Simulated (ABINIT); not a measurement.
# A GW run on Na3P (P6_3/mmc) in ABINIT, with inputs changed, part 2 of 2

A base run on Na3P (P6_3/mmc), then changed inputs.

ABINIT 10.8.3; LDA and many-body steps on it, plane waves. Known limits of the many-body steps: not at the basis limit; screening runs away on this mesh; coarse k mesh.

So far. Step 2 (Screening, 3×3×1 mesh, 95 bands, screening to 87.1 eV): Local fields lower ε∞ by 13 %. The value itself is an artefact of the mesh, where one narrow direct gap carries too much weight. Step 3 (Base): The gap on the mesh goes from 0.33 eV to 0.80 eV, a correction of +0.47 eV.

## 6. Exchange cutoff

Level of this step: G0W0 on LDA, plane waves, norm-conserving pseudopotentials (ABINIT).

run.abi

```
acell 3*1.0 Angstrom
rprim 
  4.979999999973 0.000000000006 0.000000000000
  -2.489999999992 4.312806510820 0.000000000000
  0.000000000000 0.000000000000 8.797000000000
ntypat 2
znucl 11 15
natom 8
typat 1 1 1 1 1 1 2 2
xred 
  0.000000000000 0.000000000000 0.250000000000
  0.000000000000 0.000000000000 0.750000000000
  0.333333333333 0.666666666667 0.583000000000
  0.666666666667 0.333333333333 0.083000000000
  0.333333333333 0.666666666667 0.917000000000
  0.666666666667 0.333333333333 0.417000000000
  0.333333333333 0.666666666667 0.250000000000
  0.666666666667 0.333333333333 0.750000000000
pp_dirpath "pseudos"
pseudos "Na.upf, P.upf"
ecut 38
ngkpt 3 3 1
nshiftk 1
shiftk 0 0 0
kptopt 1
chksymbreak 0
istwfk *1
occopt 1
irdwfk 1
optdriver 4
nband 95
gwcalctyp 0
ecutsigx 11.4
symsigma 1
nkptgw 1
kptgw 
  0.0000000000 0.0000000000 0.0000000000
bdgw 
  31 34
ecuteps 3.2
irdscr 1
ppmodel 1
indata_prefix "in"
outdata_prefix "out"
tmpdata_prefix "tmp"
```

Launch:

```sh
$ OMP_NUM_THREADS=1 mpirun -n 4 abinit run.abi > log
```

The program printed:

```text
.Version 10.8.3 of ABINIT. v10.8.2 released Aug 2026.

 Symmetries : space group P6_3/m m c (#194); Bravais hP (primitive hexag.)
[... echo of the input left out ...]
== DATASET  1 ==================================================================
-   mpi_nproc: 4, omp_nthreads: 1 (-1 if OMP is not activated)

--- !DatasetInfo
iteration_state: {dtset: 1, }
dimensions: {natom: 8, nkpt: 3, mband: 95, nsppol: 1, nspinor: 1, nspden: 1, mpw: 14295, }
cutoff_energies: {ecut:  38.0, pawecutdg:  -1.0, }
electrons: {nelect:   6.40000000E+01, charge:   0.00000000E+00, occopt:   1.00000000E+00, tsmear:   1.00000000E-02, }

 SIGMA: Calculation of the GW corrections

 Based on a program developped by R.W. Godby, V. Olevano, G. Onida, and L. Reining.
 Incorporated in ABINIT by V. Olevano, G.-M. Rignanese, and M. Torrent.
.Using double precision arithmetic ; gwpc =  8

[... cell and pseudopotentials left out ...]
--------------------------------------------------------------------------------

 ==== K-mesh for the wavefunctions ====
 Number of points in the irreducible wedge :     3
[... list of points left out ...]
 Together with 24 symmetry operations and time-reversal symmetry
 yields     9 points in the full Brillouin Zone.

 ==== Q-mesh for screening function ====
 Number of points in the irreducible wedge :     3
[... list of points left out ...]
 Together with 24 symmetry operations and time-reversal symmetry
 yields     9 points in the full Brillouin Zone.

 vcoul_init : cutoff-mode = AUXILIARY_FUNCTION
 q-points for optical limit:   1
     1)      0.000010    0.000020    0.000030
 setmesh: FFT mesh size selected  =    36x   36x   72
          total number of points  =        93312

 Number of electrons calculated from density =   64.0000; Expected =   64.0000
[...]
number of k-points in IBZ                           3
 number of q-points in IBZ                           3
 number of symmetry operations                      24
 number of k-points in BZ                            9
 number of q-points in BZ                            9
 number of frequencies for dSigma/dE                 9
 frequency step for dSigma/dE [eV]                0.25
 number of omega for Sigma on real axis              0
 max omega for Sigma on real axis  [eV]           0.00
 zcut for avoiding poles [eV]                     0.10

 EPSILON^-1 parameters (SCR file):
 dimension of the eps^-1 matrix on file            337
 dimension of the eps^-1 matrix used               337
 number of plane-waves for wavefunctions         14285
 number of bands                                    95
 number of q-points in IBZ                           3
 number of frequencies                               2
 number of real frequencies                          1
 number of imag frequencies                          1

 matrix elements of self-energy operator (all in [eV])

 Perturbative Calculation

--- !SelfEnergy_ee
iteration_state: {dtset: 1, }
kpoint     : [   0.000,    0.000,    0.000, ]
spin       : 1
KS_gap     :    0.329
QP_gap     :    0.844
Delta_QP_KS:    0.515
data: !SigmaeeData |
     Band     E0 <VxcDFT>   SigX SigC(E0)      Z dSigC/dE  Sig(E)    E-E0       E
       31   1.365 -10.568 -12.713   2.154   0.724  -0.381 -10.562   0.006   1.371
       32   1.365 -10.568 -12.713   2.154   0.724  -0.381 -10.562   0.006   1.371
       33   1.694  -7.999  -4.486  -2.829   0.761  -0.314  -7.478   0.521   2.215
       34   3.649  -8.837  -4.544  -3.218   0.763  -0.311  -8.017   0.821   4.470

== END DATASET(S) ==============================================================
================================================================================

 -outvars: echo values of variables after computation  --------
           etotal      0.0000000000E+00
            nband          95
             nkpt           3
          spgroup         194
 [... the other variables as echoed above ...]

 Calculation completed.
```

The job ended after 8.1 s (4 MPI ranks of Arm Neoverse N1, shared host; peak memory 0.99 GiB; 32 s of CPU time).

This step gave:

```yaml
g0w0_gap_on_the_points_computed: 0.8440 eV
starting_gap_on_the_mesh: 0.3293 eV
k_of_the_valence_top: 0, 0, 0
k_of_the_conduction_bottom: 0, 0, 0
z_at_the_valence_top: 0.724
z_at_the_conduction_bottom: 0.761
least_direct_g0w0_gap_on_the_computed_points: 0.8440 eV
```

## 7. Broadening of the poles

run.abi, as its differences from that of step 6:

```diff
@@ -32,3 +32,3 @@
 gwcalctyp 0
-ecutsigx 11.4
+ecutsigx 38
 symsigma 1
@@ -42,2 +42,3 @@
 ppmodel 1
+zcut 0.01 eV
 indata_prefix "in"
```

The program printed:

```text
.Version 10.8.3 of ABINIT. v10.8.2 released Aug 2026.

 Symmetries : space group P6_3/m m c (#194); Bravais hP (primitive hexag.)
[... echo of the input left out ...]
== DATASET  1 ==================================================================
-   mpi_nproc: 4, omp_nthreads: 1 (-1 if OMP is not activated)

--- !DatasetInfo
iteration_state: {dtset: 1, }
dimensions: {natom: 8, nkpt: 3, mband: 95, nsppol: 1, nspinor: 1, nspden: 1, mpw: 14295, }
cutoff_energies: {ecut:  38.0, pawecutdg:  -1.0, }
[...]
32   1.365 -10.568 -12.734   2.154   0.724  -0.381 -10.577  -0.008   1.357
       33   1.694  -7.999  -4.568  -2.829   0.761  -0.314  -7.541   0.458   2.153
       34   3.649  -8.837  -4.689  -3.218   0.763  -0.311  -8.127   0.710   4.359

== END DATASET(S) ==============================================================
================================================================================

 -outvars: echo values of variables after computation  --------
           etotal      0.0000000000E+00
            nband          95
             nkpt           3
          spgroup         194
 [... the other variables as echoed above ...]

 Calculation completed.
```

Elapsed: 8.7 s, on 4 MPI ranks; peak memory 1.1 GiB.

This step gave:

| Property | Result |
| --- | --- |
| G0W0 gap on the points computed | 0.796 eV |
| starting gap on the mesh | 0.3293 eV |
| k of the valence top | 0, 0, 0 |
| k of the conduction bottom | 0, 0, 0 |
| least direct G0W0 gap on the computed points | 0.796 eV |

Against G0W0 in ABINIT (3×3×1 mesh, 95 bands, screening to 87.1 eV, Godby-Needs plasmon pole), the gap moves by +0.000 eV.

## 8. Contour deformation on a plasmon-pole file

run.abi, as its differences from that of step 7:

```diff
@@ -31,3 +31,3 @@
 nband 95
-gwcalctyp 0
+gwcalctyp 2
 ecutsigx 38
@@ -41,4 +41,2 @@
 irdscr 1
-ppmodel 1
-zcut 0.01 eV
 indata_prefix "in"
```

The program printed:

```text
.Version 10.8.3 of ABINIT. v10.8.2 released Aug 2026.

 Symmetries : space group P6_3/m m c (#194); Bravais hP (primitive hexag.)
================================================================================
 Values of the parameters that define the memory need of the present run
     intxc =       0    ionmov =       0      iscf =       7    lmnmax =       6
     lnmax =       6     mgfft =      96  mpssoang =       3    mqgrid =    4614
     natom =       8  nloc_mem =       1    nspden =       1   nspinor =       1
    nsppol =       1      nsym =      24    n1xccc =    2501    ntypat =       2
    occopt =       1   xclevel =       1
-    mband =          95        mffmem =           1         mkmem =           1
       mpw =       14295          nfft =      279936          nkpt =           3
================================================================================
  Rough estimation (10% accuracy) of disk space for files :
================================================================================

--------------------------------------------------------------------------------
------------- Echo of variables that govern the present computation ------------
--------------------------------------------------------------------------------
 -outvars: echo values of preprocessed input variables --------
            acell      1.8897261259E+00  1.8897261259E+00  1.8897261259E+00 Bohr

             bdgw          31      34
      chksymbreak           0
             ecut      3.80000000E+01 Hartree
          ecuteps      3.20000000E+00 Hartree
         ecutsigx      3.80000000E+01 Hartree
          ecutwfn      3.80000000E+01 Hartree
-          fftalg         312
        gwcalctyp           2
           irdscr           1
           irdwfk           1

[...]
setmesh: FFT mesh size selected  =    45x   45x   96
          total number of points  =       194400

 Number of electrons calculated from density =   64.0000; Expected =   64.0000
 average of density, n =  0.050195
 r_s =    1.6817
 omega_plasma =   21.6115 [eV]

 === KS Band Gaps ===
  >>>> For spin  1
   Minimum direct gap =   0.3292 [eV], located at k-point      :   0.0000  0.0000  0.0000
   Fundamental gap    =   0.3292 [eV], Top of valence bands at :   0.0000  0.0000  0.0000
                                       Bottom of conduction at :   0.0000  0.0000  0.0000
 SIGMA fundamental parameters:
 CONTOUR DEFORMATION
 number of plane-waves for SigmaX                14285
 number of plane-waves for SigmaC and W            337
 number of plane-waves for wavefunctions         14285
 number of bands                                    95
 number of independent spin polarizations            1
 number of spinorial components                      1
 number of k-points in IBZ                           3
 number of q-points in IBZ                           3
 number of symmetry operations                      24
 number of k-points in BZ                            9
 number of q-points in BZ                            9
 number of frequencies for dSigma/dE                 9
 frequency step for dSigma/dE [eV]                0.25
 number of omega for Sigma on real axis              0
 max omega for Sigma on real axis  [eV]           0.00
 zcut for avoiding poles [eV]                     0.10

 EPSILON^-1 parameters (SCR file):
 dimension of the eps^-1 matrix on file            337
 dimension of the eps^-1 matrix used               337
 number of plane-waves for wavefunctions         14285
 number of bands                                    95
 number of q-points in IBZ                           3
 number of frequencies                               2
 number of real frequencies                          1
 number of imag frequencies                          1

 matrix elements of self-energy operator (all in [eV])

 Perturbative Calculation

--- !ERROR
message: |
    Fatal error

--- !ERROR
message: |
    Fatal error

--- from the log ---
Fatal error
```

Elapsed: 5.8 s, on 4 MPI ranks; peak memory 0.29 GiB.

The run stopped with an error after 5.8 s.

The fault put into this input: contour deformation on a plasmon-pole file.

## 9. Point off the mesh

run.abi, as its differences from that of step 8:

```diff
@@ -31,3 +31,3 @@
 nband 95
-gwcalctyp 2
+gwcalctyp 0
 ecutsigx 38
@@ -36,7 +36,8 @@
 kptgw 
-  0.0000000000 0.0000000000 0.0000000000
+  0.137 0.291 0
 bdgw 
-  31 34
+  32 33
 ecuteps 3.2
 irdscr 1
+ppmodel 1
 indata_prefix "in"
```

The program printed:

```text
.Version 10.8.3 of ABINIT. v10.8.2 released Aug 2026.

 Symmetries : space group P6_3/m m c (#194); Bravais hP (primitive hexag.)
================================================================================
 Values of the parameters that define the memory need of the present run
     intxc =       0    ionmov =       0      iscf =       7    lmnmax =       6
     lnmax =       6     mgfft =      96  mpssoang =       3    mqgrid =    4614
     natom =       8  nloc_mem =       1    nspden =       1   nspinor =       1
    nsppol =       1      nsym =      24    n1xccc =    2501    ntypat =       2
    occopt =       1   xclevel =       1
-    mband =          95        mffmem =           1         mkmem =           1
       mpw =       14295          nfft =      279936          nkpt =           3
================================================================================
  Rough estimation (10% accuracy) of disk space for files :
================================================================================

--------------------------------------------------------------------------------
------------- Echo of variables that govern the present computation ------------
--------------------------------------------------------------------------------
 -outvars: echo values of preprocessed input variables --------
            acell      1.8897261259E+00  1.8897261259E+00  1.8897261259E+00 Bohr

             bdgw          32      33
      chksymbreak           0
             ecut      3.80000000E+01 Hartree
          ecuteps      3.20000000E+00 Hartree
         ecutsigx      3.80000000E+01 Hartree
          ecutwfn      3.80000000E+01 Hartree
-          fftalg         312
           irdscr           1
           irdwfk           1

              ixc       -1012
[...]
Unit cell volume ucvol=  1.2750303E+03 bohr^3
 Angles (23,13,12)=  9.00000000E+01  9.00000000E+01  1.20000000E+02 degrees

--- Pseudopotential description ------------------------------------------------
- Na Generated using ONCVPSP code by D. R. Hamann
- 11.00000   9.00000  180309                  znucl, zion, pspdat
12 -1012 1 -1 1968                            pspcod,pspxc,lmax,lloc,mmax
     nproj     2     2     0
  pspatm : epsatm=    9.37365322
         --- l  ekb(1:nproj) -->
[...]
pspatm: atomic psp has been read  and splines computed

- P Generated using ONCVPSP code by D. R. Hamann
- 15.00000   5.00000  180309                  znucl, zion, pspdat
12 -1012 2 -1 1298                            pspcod,pspxc,lmax,lloc,mmax
     nproj     2     2     2
  pspatm : epsatm=    7.03163270
         --- l  ekb(1:nproj) -->
[...]
1    3.452929    0.907117
             2   -3.024864   -0.802189
 pspatm: atomic psp has been read  and splines computed

   4.49953182E+03                                ecore*ucvol(ha*bohr**3)
--------------------------------------------------------------------------------

 ==== K-mesh for the wavefunctions ====
 Number of points in the irreducible wedge :     3
 Reduced coordinates and weights :

     1)     0.00000000E+00  0.00000000E+00  0.00000000E+00       0.11111
     2)     3.33333333E-01  0.00000000E+00  0.00000000E+00       0.66667
     3)     3.33333333E-01  3.33333333E-01  0.00000000E+00       0.22222

 Together with 24 symmetry operations and time-reversal symmetry
 yields     9 points in the full Brillouin Zone.

--- !ERROR
message: |
    k-point [ 1.3700E-01,  2.9100E-01,  0.0000E+00]  not in the list of k points treated in the preparatory SCF run.
     Change kptgw, or shiftk of previous run.

--- !ERROR
message: |
    k-point [ 1.3700E-01,  2.9100E-01,  0.0000E+00]  not in the list of k points treated in the preparatory SCF run.
     Change kptgw, or shiftk of previous run.

--- from the log ---
k-point [ 1.3700E-01,  2.9100E-01,  0.0000E+00]  not in the list of k points treated in the preparatory SCF run.
     Change kptgw, or shiftk of previous run.
```

The job ended after 3.5 s (4 MPI ranks; peak memory 0.2 GiB).

The run stopped with an error after 3.5 s.

The program's words: k-point [ 1.3700E-01,  2.9100E-01,  0.0000E+00]  not in the list of k points treated in the preparatory SCF run. Change kptgw, or shiftk of previous run.

The fault put into this input: point off the mesh.

## 10. Side by side

Times are wall times on 4 MPI ranks of Arm Neoverse N1, shared host, good to a factor of about two. A run's time includes the screening step that it read.

| run | mesh | bands | screening cutoff (eV) | DFT gap (eV) | gap on the mesh (eV) | direct (eV) | ε∞ used | time |
| --- | --- | --- | --- | --- | --- | --- | --- | --- |
| base | 3×3×1 | 95 | 87.1 | 0.329 | 0.796 | 0.796 | 211.32 | 51 s |
| scissors in G | 3×3×1 | 95 | 87.1 | 0.329 | 0.936 | 0.936 | 211.32 | 51 s |
| fewer bands in the self-energy | 3×3×1 | 38 | 87.1 | 0.329 | 0.451 | 0.451 | 211.32 | 49 s |
| exchange cutoff | 3×3×1 | 95 | 87.1 | 0.329 | 0.844 | 0.844 | 211.32 | 50 s |
| broadening of the poles | 3×3×1 | 95 | 87.1 | 0.329 | 0.796 | 0.796 | 211.32 | 51 s |

## 11. What came out

| Item | Value |
| --- | --- |
| base | 0.796 eV |
| scissors in G | 0.936 eV |
| fewer bands in the self-energy | 0.451 eV |
| exchange cutoff | 0.844 eV |
| broadening of the poles | 0.796 eV |
| known limits | not at the basis limit; screening runs away on this mesh; coarse k mesh |

Scissors in G: +0.140 eV against base (keys changed: mbpt_sciss). Fewer bands in the self-energy: −0.345 eV against base (keys changed: nband). Exchange cutoff: +0.048 eV against base (keys changed: ecutsigx). Broadening of the poles: no change against base (keys changed: zcut). Bands and cutoff are finite, so the gap is not at the basis limit. The miss can reach some tenths of an eV and take either sign; the mesh is an error of its own. In the G0W0 runs levels were corrected at 1 k point alone, so a gap called «on the mesh» is the least over those, and an edge elsewhere would be missed. The 3×3×1 mesh is coarse for this cell, which bears on the long-range parts of exchange and screening. For the LDA start: On this mesh the RPA ε∞ passes 90, more than nearly any semiconductor shows; a coarse mesh does this where one point with a narrow direct gap carries much weight. The screening is then too strong, and the G0W0 gap should not be taken as the material's.

[Paths, hosts, dates, memory and timing lines, banners, echoed tables and standing remarks are left out of the program output.]

[Logs are printed without paths, hosts, clocks, repeated set-up lines and the standing remarks that a program may print on its own settings, such as how far it seeks lower states.]

[Runs of the session that timed out or met a known fault of the program may be left out.]

[Hosts, paths, dates, database ids (printed as entryN), source tags and the programs' standing remarks are cut or masked in the printed files.]

[G0W0 gaps are taken among the corrected bands and points alone; a level outside them can change the order at an edge.]

[Where the unnamed code stands beside ABINIT at settings called matched, ABINIT's density can come from a denser mesh and the files from another edition; pairs whose starting gaps differed by over 0.03 eV were left out, so agreement reads better than it is.]
